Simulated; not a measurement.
# Si3N4 (P6_3/m): a band-gap study from PBE to G0W0 at the band limit, part 2 of 2

Aim: a best estimate of the quasiparticle gap of Si3N4 (P6_3/m), with each correction and its cost laid out.

Density functionals, hybrids, G0W0, plane waves, PAW. Known limits of the many-body steps: not at the basis limit; coarse k mesh.

So far. Step 10 (G0W0, 3×3×6 mesh, 370 empty bands, screening to 108 eV …): Against the run with 3×3×6 mesh, 131 empty bands, screening to 54 eV, PAW set soft_1 files, the gap moves by +0.17 eV.

In doubt: masses and optical values from hybrid runs of this build are listed as unsure (step 13), which bears on the screening that GW takes from such a start.

## Step 11: G0W0, 3×3×6 mesh, 798 empty bands, screening to 180 eV, PAW set soft_1 files

input.yaml reads:

```yaml
crystal:
  lattice:
    - [7.6044, 0.0, 0.0]
    - [-3.8022, 6.5856035805, 0.0]
    - [0.0, 0.0, 2.9063]
  atoms:
    - { symbol: Si, position: [0.768477, 0.174557, 0.25] }
    - { symbol: Si, position: [0.59392, 0.768477, 0.75] }
    - { symbol: Si, position: [0.825443, 0.59392, 0.25] }
    - { symbol: Si, position: [0.231523, 0.825443, 0.75] }
    - { symbol: Si, position: [0.40608, 0.231523, 0.25] }
    - { symbol: Si, position: [0.174557, 0.40608, 0.75] }
    - { symbol: "N", position: [0.0305, 0.33024, 0.25] }
    - { symbol: "N", position: [0.70026, 0.0305, 0.75] }
    - { symbol: "N", position: [0.66976, 0.70026, 0.25] }
    - { symbol: "N", position: [0.9695, 0.66976, 0.75] }
    - { symbol: "N", position: [0.29974, 0.9695, 0.25] }
    - { symbol: "N", position: [0.33024, 0.29974, 0.75] }
    - { symbol: "N", position: [0.6666666667, 0.3333333333, 0.25] }
    - { symbol: "N", position: [0.3333333333, 0.6666666667, 0.75] }
kpoints:
  mp_grid: { grid: [3, 3, 6] }
hamiltonian:
  xc: pbe
  pseudopotentials: { kind: paw, paw: { folder: soft_1 } }
scf:
  occupations: { method: fixed }
gw:
  n_empty_bands: 798
  ecut_chi: 180.0
  qp_bands: [v4, c4]
  qp_kpoints: band_edges
  screening: { model: contour_deformation }
```

On the command line:

```sh
$ dft run input.yaml --threads 2 --pin off --max-ram 73728MiB --backend cuda --events-out ev --progress --plain --runs-dir out --devices 1 --max-vram 13GiB
```

Elapsed: 86 s, on 1 × NVIDIA H100 80GB HBM3 (shared by 6 runs) with 2 threads of AMD EPYC 7R13 (Zen 3), shared host; peak memory 2.7 GiB.

This step gave:

- bands summed: 830
- RPA ε∞ on this mesh (eigenvalues): 3.988, 3.988, 4.082
- plane waves in the screening matrix: 793
- q-points in the mesh: 54
- G0W0 gap on the mesh: 6.096 eV
- k of the valence top: 0, 0, 0.1667
- k of the conduction bottom: 0, 0, 0
- starting gap on the mesh: 4.324 eV
- Z at the valence top: 0.7900
- Z at the conduction bottom: 0.8346
- least direct G0W0 gap on the computed points: 6.331 eV

Against the run with 3×3×6 mesh, 370 empty bands, screening to 108 eV, PAW set soft_1 files, the gap moves by +0.18 eV.

Limits: finite bands, cutoff and mesh. v1 is the top filled band, c1 the lowest empty one. Levels before and after the correction, in eV, zero at the valence-band top of each column:

|  | conduction bottom | valence top |
| --- | --- | --- |
| Kohn-Sham | 4.32 | 0.00 |
| G0W0 | 6.10 | 0.00 |

```
                       level  occupation  energy (eV)
Kohn-Sham               Γ v3           2       -0.463
Kohn-Sham               Γ v2           2       -0.404
Kohn-Sham               Γ v1           2       -0.198
Kohn-Sham               Γ c1           0        4.324
Kohn-Sham               Γ c2           0        4.739
Kohn-Sham               Γ c3           0        4.894
Kohn-Sham     (0 0 0.167) v3           2       -1.266
Kohn-Sham     (0 0 0.167) v2           2       -1.143
Kohn-Sham     (0 0 0.167) v1           2        0.000
Kohn-Sham     (0 0 0.167) c1           0        5.739
Kohn-Sham  (0 0 0.167) c2-c3           0        5.973
     G0W0               Γ v3           2       -0.524
     G0W0               Γ v2           2       -0.445
     G0W0               Γ v1           2       -0.235
     G0W0               Γ c1           0        6.096
     G0W0               Γ c2           0        6.360
     G0W0               Γ c3           0        6.743
     G0W0     (0 0 0.167) v3           2       -1.381
     G0W0     (0 0 0.167) v2           2       -1.266
     G0W0     (0 0 0.167) v1           2        0.000
     G0W0     (0 0 0.167) c1           0        7.307
     G0W0  (0 0 0.167) c2-c3           0        7.837
```

The parts of the quasiparticle energy at the two band edges (eV; QP = start + Σx + Σc − Vxc):

| run | edge | start | Σx | Σc | Vxc | Z | QP |
| --- | --- | --- | --- | --- | --- | --- | --- |
| 163 bands | valence top | 8.30 | -21.96 | 3.76 | -17.96 | 0.80 | 8.06 |
| 163 bands | conduction bottom | 12.62 | -7.24 | -4.06 | -12.49 | 0.84 | 13.81 |
| 402 bands | valence top | 8.30 | -21.96 | 3.28 | -17.96 | 0.79 | 7.58 |
| 402 bands | conduction bottom | 12.62 | -7.24 | -4.37 | -12.49 | 0.84 | 13.50 |
| 830 bands | valence top | 8.30 | -21.96 | 2.98 | -17.96 | 0.79 | 7.28 |
| 830 bands | conduction bottom | 12.62 | -7.24 | -4.50 | -12.49 | 0.83 | 13.38 |

## Step 12: G0W0@PBE, 3×3×4 mesh, 370 empty bands, screening to 108 eV, PAW set soft_1 files

Only the mesh changes. It samples the long-range screening, which converges on its own terms. Bands and cutoff differ from the step before, so it is read against an earlier run that matches them.

input.yaml, as its differences from that of step 11:

```diff
@@ -21,3 +21,3 @@
 kpoints:
-  mp_grid: { grid: [3, 3, 6] }
+  mp_grid: { grid: [3, 3, 4] }
 hamiltonian:
@@ -28,4 +28,4 @@
 gw:
-  n_empty_bands: 798
-  ecut_chi: 180.0
+  n_empty_bands: 370
+  ecut_chi: 108
   qp_bands: [v4, c4]
```

Run time: 25 s. Hardware: 1 × NVIDIA H100 80GB HBM3 (shared by 6 runs) with 2 threads; peak memory 1.4 GiB; 35 s of CPU time.

This step gave:

```
bands summed                                 : 402
RPA ε∞ on this mesh (eigenvalues)            : 4.004, 4.004, 4.271
plane waves in the screening matrix          : 377
G0W0 gap on the mesh                         : 6.010 eV
k of the valence top                         : 0, 0, 0.25
k of the conduction bottom                   : 0, 0, 0
starting gap on the mesh                     : 4.394 eV
least direct G0W0 gap on the computed points : 6.172 eV
```

Against the run with 3×3×6 mesh, 370 empty bands, screening to 108 eV, PAW set soft_1 files, the gap moves by +0.09 eV, while the start moved by +0.07 eV. A band edge is found at another k point on this mesh.

## Step 13: G0W0@HSE06, 3×3×6 mesh, 370 empty bands, screening to 108 eV, PAW set soft_1 files

One-shot GW remembers its start. Another functional's orbitals and levels show by how much.

This step: G0W0 on HSE06, plane waves, PAW; PAW set soft_1.

input.yaml, as its differences from that of step 12:

```diff
@@ -21,5 +21,5 @@
 kpoints:
-  mp_grid: { grid: [3, 3, 4] }
+  mp_grid: { grid: [3, 3, 6] }
 hamiltonian:
-  xc: pbe
+  xc: hse06
   pseudopotentials: { kind: paw, paw: { folder: soft_1 } }
```

Elapsed: 83 s, on 1 × NVIDIA H100 80GB HBM3 (shared by 6 runs) with 2 threads; peak memory 2.1 GiB; 1.7 min of CPU time.

This step gave:

```
bands summed                                 : 402
RPA ε∞ on this mesh (eigenvalues)            : 3.425, 3.425, 3.506
plane waves in the screening matrix          : 377
G0W0 gap on the mesh                         : 6.540 eV
k of the valence top                         : 0, 0, 0.1667
k of the conduction bottom                   : 0, 0, 0
starting gap on the mesh                     : 5.764 eV
least direct G0W0 gap on the computed points : 6.779 eV
```

Against the run with 3×3×6 mesh, 370 empty bands, screening to 108 eV, PAW set soft_1 files on PBE, the gap moves by +0.62 eV, while the start moved by +1.44 eV.

## Step 14: G0W0@PBE, 3×3×6 mesh, 370 empty bands, screening to 108 eV, plasmon pole, PAW set soft_1 files

A plasmon pole stands in for the full frequency dependence of the screening; this run shows what that costs in accuracy.

This step: G0W0 on PBE, plane waves, PAW; PAW set soft_1.

input.yaml, as its differences from that of step 13:

```diff
@@ -23,3 +23,3 @@
 hamiltonian:
-  xc: hse06
+  xc: pbe
   pseudopotentials: { kind: paw, paw: { folder: soft_1 } }
@@ -32,2 +32,2 @@
   qp_kpoints: band_edges
-  screening: { model: contour_deformation }
+  screening: { model: godby_needs }
```

Elapsed: 39 s, on 1 × NVIDIA H100 80GB HBM3 (shared by 6 runs) with 2 threads; peak memory 2.5 GiB.

Numbers from this step:

```
bands summed                                 : 402
plasmon-pole fit frequency                   : 24.62 eV
RPA ε∞ on this mesh (eigenvalues)            : 4.001, 4.001, 4.097
plane waves in the screening matrix          : 377
G0W0 gap on the mesh                         : 5.897 eV
k of the valence top                         : 0, 0, 0.1667
k of the conduction bottom                   : 0, 0, 0
starting gap on the mesh                     : 4.324 eV
least direct G0W0 gap on the computed points : 6.144 eV
```

Against the run with 3×3×6 mesh, 370 empty bands, screening to 108 eV, PAW set soft_1 files, the gap moves by −0.02 eV.

## Step 15: G0W0@PBE, 3×3×6 mesh, 370 empty bands, screening to 108 eV, hard PAW files

Other atomic data (hard PAW) test the pseudisation: the cutoff goes from 420 to 870 eV, with the same valence electrons.

This step: G0W0 on PBE, plane waves, PAW.

input.yaml, as its differences from that of step 14:

```diff
@@ -24,3 +24,3 @@
   xc: pbe
-  pseudopotentials: { kind: paw, paw: { folder: soft_1 } }
+  pseudopotentials: { kind: paw, source: dft }
 scf:
@@ -32,2 +32,2 @@
   qp_kpoints: band_edges
-  screening: { model: godby_needs }
+  screening: { model: contour_deformation }
```

Elapsed: 39 s, on 1 × NVIDIA H100 80GB HBM3 (shared by 6 runs) with 2 threads; peak memory 2.2 GiB; 56 s of CPU time.

This step gave:

```
bands summed                                 : 402
RPA ε∞ on this mesh (eigenvalues)            : 3.997, 3.997, 4.094
plane waves in the screening matrix          : 377
G0W0 gap on the mesh                         : 5.947 eV
k of the valence top                         : 0, 0, 0.1667
k of the conduction bottom                   : 0, 0, 0
starting gap on the mesh                     : 4.317 eV
least direct G0W0 gap on the computed points : 6.180 eV
```

Against the run with 3×3×6 mesh, 370 empty bands, screening to 108 eV, PAW set soft_1 files, the gap moves by +0.03 eV.

## Step 16: G0W0@PBEsol, 3×3×6 mesh, 370 empty bands, screening to 108 eV, PAW set soft_1 files

This step: G0W0 on PBEsol, plane waves, PAW; PAW set soft_1.

input.yaml, as its differences from that of step 15:

```diff
@@ -23,4 +23,4 @@
 hamiltonian:
-  xc: pbe
-  pseudopotentials: { kind: paw, source: dft }
+  xc: pbesol
+  pseudopotentials: { kind: paw, paw: { folder: soft_1 }, xc_functional: pbe }
 scf:
```

Wall time 39 s (1 × NVIDIA H100 80GB HBM3 (shared by 6 runs) with 2 threads); peak memory 1.6 GiB.

Numbers from this step:

* bands summed: 402
* RPA ε∞ on this mesh (eigenvalues): 4.089, 4.089, 4.188
* plane waves in the screening matrix: 377
* G0W0 gap on the mesh: 5.934 eV
* k of the valence top: 0, 0, 0.1667
* k of the conduction bottom: 0, 0, 0
* starting gap on the mesh: 4.187 eV
* least direct G0W0 gap on the computed points: 6.172 eV

Against the run with 3×3×6 mesh, 370 empty bands, screening to 108 eV, PAW set soft_1 files on HSE06, the gap moves by −0.61 eV, while the start moved by −1.58 eV.

## Step 17: The ladder

Times are wall times on 1 × NVIDIA H100 80GB HBM3 (shared by 6 runs) with 2 threads of AMD EPYC 7R13 (Zen 3), shared host, good to a factor of about two. G0W0 rows are gaps on the mesh, lowered by the amount that the mesh misses the start's edges, a rough step that assumes the same correction there.

| level | gap (eV) | least direct gap (eV) | time |
| --- | --- | --- | --- |
| PBE | 4.33 | 4.52 | 11 s |
| LDA | 4.15 | 4.35 | 6.5 s |
| PBEsol | 4.19 | 4.39 | 9.2 s |
| HSE06 | 5.76 | 5.99 | 35 s |
| PBE0 | 6.53 | 6.76 | 36 s |
| DDH-PBE0 | 6.40 | 6.62 | 1.9 min |
| G0W0@PBE (131 empty bands) | 5.75 | - | 13 s |
| G0W0@PBE (370 empty bands) | 5.92 | - | 38 s |
| G0W0@PBE (798 empty bands) | 6.10 | - | 86 s |
| G0W0@PBE (370 empty bands, 3×3×4) | 5.94 | - | 25 s |
| G0W0@HSE06 (370 empty bands) | 6.54 | - | 83 s |
| G0W0@PBE (370 empty bands, plasmon pole) | 5.90 | - | 39 s |
| G0W0@PBE (370 empty bands, hard PAW) | 5.95 | - | 39 s |
| G0W0@PBEsol (370 empty bands) | 5.93 | - | 39 s |

## Step 18: Adding up the best estimate

```csv
term,eV,running total (eV)
"G0W0 on the mesh, top rung",6.096,6.096
"to the limit, by a line in one over the bands through the two top rungs",+0.165,6.261
```

Changes that are not added in, each against a run with equal bands and cutoff:

| change | eV |
| --- | --- |
| start HSE06 | +0.62 |
| plasmon pole in place of full frequency | −0.02 |
| hard PAW files | +0.03 |
| start PBEsol | +0.01 |

## Step 19: Outcome

* PBE gap: 4.33 eV, indirect
* HSE06: 5.76 eV
* PBE0: 6.53 eV
* DDH-PBE0: 6.40 eV
* G0W0, top rung on the mesh: 6.10 eV
* best estimate, G0W0@PBE: 6.26 eV
* GW settings of the top rung: 3×3×6 mesh, 798 empty bands, screening to 180 eV, PAW set soft_1 files
* known limits: one-shot GW, static lattice

What this shows: The best estimate for G0W0@PBE is 6.26 eV, indirect by PBE, against 4.33 eV at the start. The pair of rungs below gives a limit −0.22 eV away. Of the changes left open the largest, +0.62 eV, comes from starting at HSE06. Among the functionals DDH-PBE0 comes nearest: +0.14 eV from the estimate. That ranking leans on the start chosen for G0W0. The RPA ε∞ on the GW mesh averages 4.0 against 4.2 from perturbation theory, which takes a denser mesh of its own and holds the xc response as well. All runs took 11 min, 54 % of it in G0W0.

[Paths, hosts, dates, memory and timing lines, banners, echoed tables and standing remarks are left out of the program output.]

[Logs are printed without paths, hosts, clocks, repeated set-up lines and the standing remarks that a program may print on its own settings, such as how far it seeks lower states.]

[Runs of the session that timed out or met a known fault of the program may be left out.]

[Cells called generated may have been cut or substituted from an entry of the Crystallography Open Database or the Materials Project.]

[Hosts, paths, dates, database ids (printed as entryN), source tags and the programs' standing remarks are cut or masked in the printed files.]
